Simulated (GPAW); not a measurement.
# TiBrO: which magnetic order is lowest, part 2 of 2

A self-consistent run ends on one state, which hangs on the start. Several orders of TiBrO are started in GPAW and their energies compared.

GPAW 26.7.0; PBE with U = 3 eV on Ti d; plane waves with GPAW's PAW setups, scalar-relativistic.

So far, largest spin moment in the augmentation sphere (μB): step 2 (start 1: ferro ++) 0.837; step 3 (run 2 (antiferro +-)) 0.834.

### 4. Run 3 (antiferro q=(0,1/2,0) +-+-)

Reversing part of the moments tests the sign of the couplings between them.

This order needs a doubled cell of 12 atoms. Its mesh is chosen so that both cells sample the same points.

order3.py reads:

```python
import json
import numpy as np
from ase import Atoms
from ase.parallel import paropen, parprint
from gpaw import GPAW

atoms = Atoms(['Ti', 'Ti', 'Ti', 'Ti', 'Br', 'Br', 'Br', 'Br', 'O', 'O', 'O', 'O'],
    cell=[[3.487, 0.0, 0.0],
         [0.0, 7.574, 0.0],
         [0.0, 0.0, 8.529]],
    scaled_positions=[[0.0, 0.25, 0.1108],
         [0.0, 0.75, 0.1108],
         [0.5, 0.0, 0.8892],
         [0.5, 0.5, 0.8892],
         [0.5, 0.25, 0.328],
         [0.5, 0.75, 0.328],
         [0.0, 0.0, 0.672],
         [0.0, 0.5, 0.672],
         [0.5, 0.25, 0.945],
         [0.5, 0.75, 0.945],
         [0.0, 0.0, 0.055],
         [0.0, 0.5, 0.055]],
    pbc=True,
    magmoms=[1.0, -1.0, 1.0, -1.0, 0.0, 0.0, 0.0, 0.0, 0.0, 0.0, 0.0, 0.0])
atoms.calc = GPAW(mode={'name': 'pw', 'ecut': 700},
    xc='PBE',
    kpts={'size': (8, 3, 4), 'gamma': True},
    occupations={'name': 'fermi-dirac', 'width': 0.05},
    convergence={'density': 1e-05, 'energy': 1e-05},
    maxiter=200,
    setups={'Ti': ':d,3.0'},
    symmetry={'tolerance': 1e-4},
    txt='order3.txt')
e = atoms.get_potential_energy(force_consistent=True)
res = {'free_energy': e, 'energy_sigma0': atoms.get_potential_energy(), 'fermi_energy': atoms.calc.get_fermi_level()}
res['moments'] = atoms.get_magnetic_moments().tolist()
res['total'] = atoms.get_magnetic_moment()
parprint('site moments (muB):', np.round(res['moments'], 3))
parprint(f"total moment: {res['total']:.3f} muB")
parprint(f'free energy: {e:.6f} eV')
atoms.calc.write('order3.gpw')
with paropen('results.json', 'w') as f:
    json.dump(res, f)
```

Started as:

```
> OMP_NUM_THREADS=1 mpirun -n 8 gpaw python order3.py > order3.log
```

Numbers of over 12 decimals in the logs are rounded to 6 here.

Output:

```text
site moments (muB): [ 0.836 -0.836  0.836 -0.836 -0.002  0.002 -0.002  0.002  0.007 -0.007
  0.007 -0.007]
total moment: -0.000 muB
free energy: -74.020005 eV

--- order3.txt ---
Input parameters:
  mode=PW(ecut=700),
  convergence={'density': 1e-05, 'energy': 1e-05},
  kpts=MonkhorstPack(size=(8, 3, 4), gamma=True),
  maxiter=200,
  occupations=Occupations(name='fermi-dirac', width=0.05),
  setups={'Ti': ':d,3.0'},
[...]
|         57 |         7.942 |     0.000 |         7.942 |     0.000 |
|        ... |               |           |               |           |
|         63 |         8.755 |     0.000 |         8.755 |     0.000 |

Gap: 2.624 eV
Transition (v -> c):
  (s=0, k=18, n=49, [0.25, 0.33, 0.00]) -> (s=1, k=2, n=50, [0.00, 0.00, 0.50])
Direct/indirect transitions are different
Direct gap: 2.810 eV
Transition at: (s=0->1, k=14, n=49, [0.25, 0.00, 0.00])

[key lines of the parts left out:]
Free energy:     -74.020005
Converged in 18 steps
dipole moment: (-69.462431, -75.438478, -0.000021)  # |e|*Ang
Fermi level: 5.155
```

It took 3.5 min on 8 MPI ranks of Arm Neoverse V1, shared host; peak memory 3.6 GiB; 28 min of CPU time.

Spin moment in the augmentation sphere by atom:

```tsv
atom	spin moment in the augmentation sphere (μB)
Ti1	0.836
Ti2	-0.836
Ti3	0.836
Ti4	-0.836
Br5	-0.002
Br6	0.002
Br7	-0.002
Br8	0.002
O9	0.007
O10	-0.007
O11	0.007
O12	-0.007
```

Read from the output:

| Property | Result |
| --- | --- |
| magnetization | 0 μB |
| final state | antiferromagnetic |

It lies 0.991 meV a seeded atom over the first start, and its largest moment is 0.836 μB against 0.837 μB.

### 5. Start 4: antiferro q=(1/2,0,0) +-+-

An opposed order shows whether the pairs that it reverses prefer unlike signs.

The cell is doubled to 12 atoms to hold this order. Its mesh is chosen so that both cells sample the same points.

order4.py reads:

```python
import json
import numpy as np
from ase import Atoms
from ase.parallel import paropen, parprint
from gpaw import GPAW

atoms = Atoms(['Ti', 'Ti', 'Ti', 'Ti', 'Br', 'Br', 'Br', 'Br', 'O', 'O', 'O', 'O'],
    cell=[[6.974, 0.0, 0.0],
         [0.0, 3.787, 0.0],
         [0.0, 0.0, 8.529]],
    scaled_positions=[[0.0, 0.5, 0.1108],
         [0.5, 0.5, 0.1108],
         [0.25, 0.0, 0.8892],
         [0.75, 0.0, 0.8892],
         [0.25, 0.5, 0.328],
         [0.75, 0.5, 0.328],
         [0.0, 0.0, 0.672],
         [0.5, 0.0, 0.672],
         [0.25, 0.5, 0.945],
         [0.75, 0.5, 0.945],
         [0.0, 0.0, 0.055],
         [0.5, 0.0, 0.055]],
    pbc=True,
    magmoms=[1.0, -1.0, 1.0, -1.0, 0.0, 0.0, 0.0, 0.0, 0.0, 0.0, 0.0, 0.0])
atoms.calc = GPAW(mode={'name': 'pw', 'ecut': 700},
    xc='PBE',
    kpts={'size': (4, 6, 4), 'gamma': True},
    occupations={'name': 'fermi-dirac', 'width': 0.05},
    convergence={'density': 1e-05, 'energy': 1e-05},
    maxiter=200,
    setups={'Ti': ':d,3.0'},
    symmetry={'tolerance': 1e-4},
    txt='order4.txt')
e = atoms.get_potential_energy(force_consistent=True)
res = {'free_energy': e, 'energy_sigma0': atoms.get_potential_energy(), 'fermi_energy': atoms.calc.get_fermi_level()}
res['moments'] = atoms.get_magnetic_moments().tolist()
res['total'] = atoms.get_magnetic_moment()
parprint('site moments (muB):', np.round(res['moments'], 3))
parprint(f"total moment: {res['total']:.3f} muB")
parprint(f'free energy: {e:.6f} eV')
atoms.calc.write('order4.gpw')
with paropen('results.json', 'w') as f:
    json.dump(res, f)
```

Started as:

```
> OMP_NUM_THREADS=1 mpirun -n 8 gpaw python order4.py > order4.log
```

Output:

```text
site moments (muB): [ 0.823 -0.823  0.823 -0.823  0.    -0.     0.    -0.    -0.014  0.014
 -0.014  0.014]
total moment: 0.000 muB
free energy: -74.063827 eV

--- order4.txt ---
Input parameters:
  mode=PW(ecut=700),
  convergence={'density': 1e-05, 'energy': 1e-05},
  kpts=MonkhorstPack(size=(4, 6, 4), gamma=True),
  maxiter=200,
  occupations=Occupations(name='fermi-dirac', width=0.05),
  setups={'Ti': ':d,3.0'},
[...]
|         57 |         7.944 |     0.000 |         7.944 |     0.000 |
|        ... |               |           |               |           |
|         63 |         8.654 |     0.000 |         8.654 |     0.000 |

Gap: 2.473 eV
Transition (v -> c):
  (s=1, k=31, n=49, [0.50, 0.17, 0.00]) -> (s=0, k=0, n=50, [0.00, 0.00, 0.00])
Direct/indirect transitions are different
Direct gap: 2.537 eV
Transition at: (s=1->0, k=29, n=49, [0.50, 0.00, 0.25])

[key lines of the parts left out:]
Free energy:     -74.063827
Converged in 19 steps
dipole moment: (-69.467071, -75.443918, -0.000033)  # |e|*Ang
Fermi level: 5.062
```

The job ended after 4.1 min (8 MPI ranks; peak memory 3.7 GiB; 33 min of CPU time).

This step gave:

```yaml
magnetization: 0 μB
final_state: antiferromagnetic
largest_moment: 0.8235 μB
```

It lies 9.96 meV a seeded atom under the first start, and its largest moment is 0.823 μB against 0.837 μB.

### 6. Order 5, typed as no spin polarisation

This run holds no moments, which gives a state to set the others against.

nospin.py reads:

```python
import json
import numpy as np
from ase import Atoms
from ase.parallel import paropen, parprint
from gpaw import GPAW

atoms = Atoms(['Ti', 'Ti', 'Br', 'Br', 'O', 'O'],
    cell=[[3.487, 0.0, 0.0],
         [0.0, 3.787, 0.0],
         [0.0, 0.0, 8.529]],
    scaled_positions=[[0.0, 0.5, 0.1108],
         [0.5, 0.0, 0.8892],
         [0.5, 0.5, 0.328],
         [0.0, 0.0, 0.672],
         [0.5, 0.5, 0.945],
         [0.0, 0.0, 0.055]],
    pbc=True)
atoms.calc = GPAW(mode={'name': 'pw', 'ecut': 700},
    xc='PBE',
    kpts={'size': (8, 6, 4), 'gamma': True},
    occupations={'name': 'fermi-dirac', 'width': 0.05},
    convergence={'density': 1e-05, 'energy': 1e-05},
    maxiter=200,
    setups={'Ti': ':d,3.0'},
    symmetry={'tolerance': 1e-4},
    txt='nospin.txt')
e = atoms.get_potential_energy(force_consistent=True)
res = {'free_energy': e, 'energy_sigma0': atoms.get_potential_energy(), 'fermi_energy': atoms.calc.get_fermi_level()}
parprint(f'free energy: {e:.6f} eV')
atoms.calc.write('nospin.gpw')
with paropen('results.json', 'w') as f:
    json.dump(res, f)
```

Started as:

```
> OMP_NUM_THREADS=1 mpirun -n 8 gpaw python nospin.py > nospin.log
```

Output:

```text
free energy: -35.069008 eV

--- nospin.txt ---
Input parameters:
  mode=PW(ecut=700),
  convergence={'density': 1e-05, 'energy': 1e-05},
  kpts=MonkhorstPack(size=(8, 6, 4), gamma=True),
  maxiter=200,
  occupations=Occupations(name='fermi-dirac', width=0.05),
  setups={'Ti': ':d,3.0'},
  symmetry=Symmetry(tolerance=0.0001),
  xc=XC(name='PBE')

Diagonalizing LCAO Hamiltonian
Converting LCAO to pw mode
   .--------.
[...]
|          0 |       -53.413 |     2.000 |
|        ... |               |           |
|         18 |         1.277 |     2.000 |
|         19 |         2.279 |     2.000 |
|         20 |         2.355 |     2.000 |
|         21 |         2.464 |     2.000 |
[...]
|         30 |         8.007 |     0.000 |
|         31 |         8.165 |     0.000 |
|         32 |         8.309 |     0.000 |
|         33 |         8.473 |     0.000 |

No gap
No difference between direct/indirect transitions

[key lines of the parts left out:]
Free energy:     -35.069008
Converged in 15 steps
dipole moment: (-34.783960, -37.776558, -0.000010)  # |e|*Ang
Fermi level: 5.737
```

Elapsed: 39 s, on 8 MPI ranks; peak memory 1.9 GiB; 5.3 min of CPU time.

This step gave:

| Property | Result |
| --- | --- |
| final state | non-magnetic (no spin polarisation) |

It lies 971 meV a seeded atom over the first start.

### 7. Energies of the orders

These are free energies at a smearing of 0.05 eV, so its entropy term is in the differences. They are divided by the number of seeded atoms, so that cells of unlike size compare. Wavevectors q in the names are fractions of the reciprocal vectors of the first run's cell.

Orders:

```tsv
start	final state	typed order kept	energy over the lowest (meV a seeded atom)	largest site moment (μB)	net moment (μB a primitive cell)	mesh matched	CPU time (s)
ferro ++	ferromagnetic	yes	9.964	0.8367	2	yes	600.5
antiferro +-	antiferromagnetic	yes	11.54	0.834	0	yes	575
antiferro q=(0,1/2,0) +-+-	antiferromagnetic	yes	10.96	0.8358	0	yes	1657
antiferro q=(1/2,0,0) +-+-	antiferromagnetic	yes	0	0.8235	0	yes	1980
no spin polarisation	non-magnetic	-	981.5	0	0	yes	315
```

### 8. Summary of results

| Property | Result |
| --- | --- |
| lowest state found | antiferromagnetic (typed antiferro q=(1/2,0,0) +-+-) |
| largest site moment | 0.823 μB |
| next state | ferromagnetic, 9.96 meV a seeded atom higher |
| run without spin seeds, over the lowest | 981 meV a seeded atom |

**Reading.** The lowest state found is antiferromagnetic, reached from the start antiferro q=(1/2,0,0) +-+-, with moments up to 0.823 μB. The next state costs 10.0 meV a seeded atom. Under a U a spinless open shell is left with part-filled orbitals, which the U penalises, so its energy is no clean measure of what the moments gain. Only 5 starts are shown; other collinear patterns, canted and longer-period orders are not. Under a U a part-filled d shell can order its orbitals; no such lower state was searched for, and the cell's symmetry can forbid it.

[Logs and program files are shortened in this print: banners, set-up blocks, solver, clock and traceback lines can be left out without a mark of their own.]

[Logs are printed without paths, hosts, clocks, repeated set-up lines and the standing remarks that a program may print on its own settings, such as how far it seeks lower states.]

[Hosts, paths, dates, database ids (printed as entryN), source tags and the programs' standing remarks are cut or masked in the printed files.]

[Where a cell is said to come from a database of computed structures, the database is the Materials Project.]
